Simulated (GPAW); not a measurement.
# Cost against accuracy in the optics of KZnF3, part 2 of 2

Aim: to see which settings the spectrum of KZnF3 depends on, and what each costs.

GPAW 26.7.0; DFT, LDA, plane-wave PAW (GPAW data sets), scalar-relativistic, RPA, optical limit.

So far, electronic dielectric constant ε∞, mean over x, y and z (by symmetry where fewer were run): step 4 (dielectric function, RPA) 2.31.

## (8) Bootstrap kernel with scissors of 1 eV

The bootstrap kernel takes its long-range strength from the dielectric function itself, with no typed parameter.

This step: DFT, LDA, plane-wave PAW (GPAW data sets), scalar-relativistic, linear-response TDDFT with the bootstrap kernel, optical limit (GPAW 26.7.0).

df.py

```python
from gpaw.response.df import DielectricFunction

df = DielectricFunction('full.gpw', frequencies={'type': 'nonlinear', 'domega0': 0.03, 'omega2': 8},
                        ecut=50,
                        eta=0.15,
                        nbands=45,
                        eshift=1,
                        txt='df.txt')
for direction in ['x']:
    df.get_dielectric_function(xc='Bootstrap', direction=direction, filename=f'df_{direction}.csv')
```

Run with:

```console
> OMP_NUM_THREADS=1 python df.py
```

The program printed:

```text
Using integrator: PointIntegrator
NonLinearFrequencyDescriptor(from 0.000 to 56.140 eV, 480 points)
Nonperiodic BCs:  [False False False]
Using integrator: PointIntegrator
NonLinearFrequencyDescriptor(from 0.000 to 56.140 eV, 480 points)
Nonperiodic BCs:  [False False False]

Calculating chi0 body with:
    Ground state adapter containing:
    Number of spins: 1
    Number of kpoints: 512
    Number of irreducible kpoints: 35
    Number of completely occupied states: 21
    Number of partially occupied states: 21

    Linear response parametrization:
    q_c: [0.0, 0.0, 0.0]
[...]
Calculating chi0 optical extensions with:
    Ground state adapter containing:
    Number of spins: 1
    Number of kpoints: 512
    Number of irreducible kpoints: 35
    Number of completely occupied states: 21
    Number of partially occupied states: 21

    Linear response parametrization:
    Number of frequency points: 480
    Planewave cutoff: 50.0
    Number of bands: 45
    Number of planewaves: 57
    Broadening (eta): 0.15
Integrating chi0 head and wings.

Symmetries of q_c:
    Direct symmetries (Uq -> q): 48
    Indirect symmetries (TUq -> q): 0
In total 48 allowed symmetries.

35 groups of equivalent kpoints. 93.1640625% reduction.

Integral kind: spectral function wings
```

Elapsed: 9.9 s, on 1 thread of Arm Neoverse V2, shared host; peak memory 0.32 GiB.

Read-outs, printed or worked out from the files:

| Quantity | Value |
| --- | --- |
| electronic dielectric constant ε∞, mean over x, y and z (by symmetry where fewer were run) | 2.841 |
| main peak of Im epsilon, first axis | 8.125 eV |

The Im ε has structure finer than the step of the table below, so its rows give means over 0.5 eV, whole bins alone (the curve runs from 0 to 19.9 eV). Peaks (eV: height): base run 6.71: 1.31, 7.27: 1.79, 10.81: 1.77, 12.92: 1.95, 15.25: 1.73; bootstrap kernel with scissors of 1 eV 7.38: 4.15, 8.15: 4.13, 11.63: 2.64, 13.77: 2.62.

The runs together. Im ε against photon energy; means over each step:

```
photon energy (eV)  base run  bootstrap kernel with scissors of 1 eV
               0.5   0.00178                                 0.00289
               1.0   0.00365                                 0.00592
               1.5   0.00571                                 0.00922
               2.0   0.00809                                  0.0130
               2.5    0.0110                                  0.0175
               3.0    0.0148                                  0.0232
               3.5    0.0201                                  0.0308
               4.0    0.0283                                  0.0415
               4.5    0.0437                                  0.0580
               5.0    0.0895                                  0.0867
               5.5     0.364                                   0.148
               6.0     0.747                                   0.375
               6.5      1.14                                    1.99
               7.0      1.24                                    3.20
               7.5      1.47                                    3.74
               8.0      1.34                                    3.33
               8.5      1.20                                    2.61
               9.0      1.02                                    2.21
               9.5      1.05                                    1.93
              10.0      1.12                                    1.71
              10.5      1.48                                    1.90
              11.0      1.63                                    2.18
              11.5      1.24                                    2.55
              12.0     0.966                                    1.99
              12.5      1.27                                    1.48
              13.0      1.82                                    1.49
              13.5      1.55                                    2.28
              14.0      1.31                                    2.17
              14.5      1.36                                    1.60
              15.0      1.64                                    1.44
              15.5      1.67                                    1.67
              16.0      1.43                                    1.77
              16.5      1.38                                    1.48
              17.0      1.27                                    1.25
              17.5      1.06                                    1.22
              18.0     0.959                                    1.03
              18.5     0.921                                   0.906
              19.0     0.862                                   0.860
              19.5     0.887                                   0.866
```

ε∞ goes from 2.31 to 2.84 and the main peak, at 13.0 eV before, now lies at 8.12 eV, at about the same cost with the bands' step included (this step alone took 9.9 s, against 9.9 s). Kernel and scissors change together here, so their effects are mixed.

## (9) ALDA kernel

The adiabatic LDA kernel adds short-range exchange and correlation to the response; in crystals it binds no excitons.

This step: DFT, LDA, plane-wave PAW (GPAW data sets), scalar-relativistic, linear-response TDDFT with the ALDA kernel, optical limit (GPAW 26.7.0).

df.py

```python
from gpaw.response.df import DielectricFunction

df = DielectricFunction('full.gpw', frequencies={'type': 'nonlinear', 'domega0': 0.03, 'omega2': 8},
                        ecut=50,
                        eta=0.15,
                        nbands=45,
                        txt='df.txt')
for direction in ['x']:
    df.get_dielectric_function(xc='ALDA', direction=direction, filename=f'df_{direction}.csv')
```

Run with:

```console
> OMP_NUM_THREADS=1 python df.py
```

The program printed:

```text
Using integrator: PointIntegrator
NonLinearFrequencyDescriptor(from 0.000 to 56.140 eV, 480 points)
Nonperiodic BCs:  [False False False]
Using integrator: PointIntegrator
NonLinearFrequencyDescriptor(from 0.000 to 56.140 eV, 480 points)
Nonperiodic BCs:  [False False False]

Calculating chi0 body with:
    Ground state adapter containing:
    Number of spins: 1
    Number of kpoints: 512
    Number of irreducible kpoints: 35
    Number of completely occupied states: 21
    Number of partially occupied states: 21

    Linear response parametrization:
    q_c: [0.0, 0.0, 0.0]
[...]
Calculating chi0 optical extensions with:
    Ground state adapter containing:
    Number of spins: 1
    Number of kpoints: 512
    Number of irreducible kpoints: 35
    Number of completely occupied states: 21
    Number of partially occupied states: 21

    Linear response parametrization:
    Number of frequency points: 480
    Planewave cutoff: 50.0
    Number of bands: 45
    Number of planewaves: 57
    Broadening (eta): 0.15
Integrating chi0 head and wings.

Symmetries of q_c:
    Direct symmetries (Uq -> q): 48
    Indirect symmetries (TUq -> q): 0
In total 48 allowed symmetries.

35 groups of equivalent kpoints. 93.1640625% reduction.

Integral kind: spectral function wings
```

Run time: 13 s. Hardware: 1 thread; peak memory 0.63 GiB.

Numbers from this step:

* electronic dielectric constant ε∞, mean over x, y and z (by symmetry where fewer were run): 2.350
* main peak of Im epsilon, first axis: 12.94 eV

The Im ε has structure finer than the step of the table below, so its rows give means over 0.5 eV, whole bins alone (the curve runs from 0 to 19.9 eV). Peaks (eV: height): base run 6.71: 1.31, 7.27: 1.79, 10.81: 1.77, 12.92: 1.95, 15.25: 1.73; ALDA kernel 6.71: 1.30, 7.27: 1.78, 10.81: 1.83, 12.92: 2.10, 15.15: 1.86.

The runs together. Im ε against photon energy; means over each step:

```
photon energy (eV)  base run  ALDA kernel
               0.5   0.00178      0.00181
               1.0   0.00365      0.00370
               1.5   0.00571      0.00579
               2.0   0.00809      0.00819
               2.5    0.0110       0.0111
               3.0    0.0148       0.0149
               3.5    0.0201       0.0203
               4.0    0.0283       0.0285
               4.5    0.0437       0.0440
               5.0    0.0895       0.0899
               5.5     0.364        0.366
               6.0     0.747        0.748
               6.5      1.14         1.14
               7.0      1.24         1.24
               7.5      1.47         1.46
               8.0      1.34         1.33
               8.5      1.20         1.19
               9.0      1.02         1.01
               9.5      1.05         1.04
              10.0      1.12         1.13
              10.5      1.48         1.52
              11.0      1.63         1.66
              11.5      1.24         1.25
              12.0     0.966        0.992
              12.5      1.27         1.36
              13.0      1.82         1.94
              13.5      1.55         1.61
              14.0      1.31         1.35
              14.5      1.36         1.44
              15.0      1.64         1.78
              15.5      1.67         1.76
              16.0      1.43         1.52
              16.5      1.38         1.47
              17.0      1.27         1.33
              17.5      1.06         1.11
              18.0     0.959        0.986
              18.5     0.921        0.967
              19.0     0.862        0.994
              19.5     0.887         1.06
```

ε∞ goes from 2.31 to 2.35 and the main peak hardly moves (12.96 to 12.94 eV), at about the same cost with the bands' step included (this step alone took 13 s, against 9.9 s).

## (10) The ladder

Missteps, static runs and runs along another axis are left out of this table.

Times include the step that made the bands; memory is that of the last step alone.

Times are for 1 thread of Arm Neoverse V2, shared host. The series side by side:

```
no.                                     run  electronic dielectric constant ε∞, mean over x, y and z (by symmetry where fewer were run)  time  memory (GiB)
  1                dielectric function, RPA                                                                                       2.312  69 s          0.32
  2   broadening, 0.02 eV (k not converged)                                                                                       2.312  69 s          0.32
  3                      scissors of 0.5 eV                                                                                       2.259  69 s          0.32
  4  bootstrap kernel with scissors of 1 eV                                                                                       2.841  69 s          0.32
  5                             ALDA kernel                                                                                       2.350  71 s          0.63
```

## (11) Results

```yaml
electronic_dielectric_constant_eps_infinity_mean_over_x_y_and_z_by_symmetry_where_fewer_were_run_rpa: 2.31
main_peak_of_im_epsilon_first_axis: 13.0 eV
```

What this shows: ε∞, missteps apart, moves most in “bootstrap kernel with scissors of 1 eV” (+23 %), “scissors of 0.5 eV” (-2 %) and “ALDA kernel” (+2 %). It changes by under 1 % in “broadening, 0.02 eV”. On the mesh the gap is 3.56 eV and the least direct gap 5.39 eV, so on this mesh the band edges lie at different points. Across the runs of step 10 the electronic dielectric constant ε∞, mean over x, y and z (by symmetry where fewer were run) runs from 2.26 (scissors of 0.5 eV) to 2.84 (bootstrap kernel with scissors of 1 eV). In the base spectrum excitons and phonon-assisted transitions are missing; LDA gaps are as a rule too small, which pulls the onset down and ε∞ up. Long-range and bootstrap kernels model the attraction of electron and hole only roughly. The sum runs over mesh points, so small or evenly spaced maxima can still be ripples of the mesh. In this version of GPAW the matrix elements of the optical limit are incomplete, which can lower ε − 1 by up to a tenth where first-row anions or d states rule, and shift it by more in d metals.

[Machine, clock and banner lines and Python warnings are left out of the logs.]

[Logs are printed without paths, hosts, clocks, repeated set-up lines and the standing remarks that a program may print on its own settings, such as how far it seeks lower states.]

[Hosts, paths, dates, database ids (printed as entryN), source tags and the programs' standing remarks are cut or masked in the printed files.]
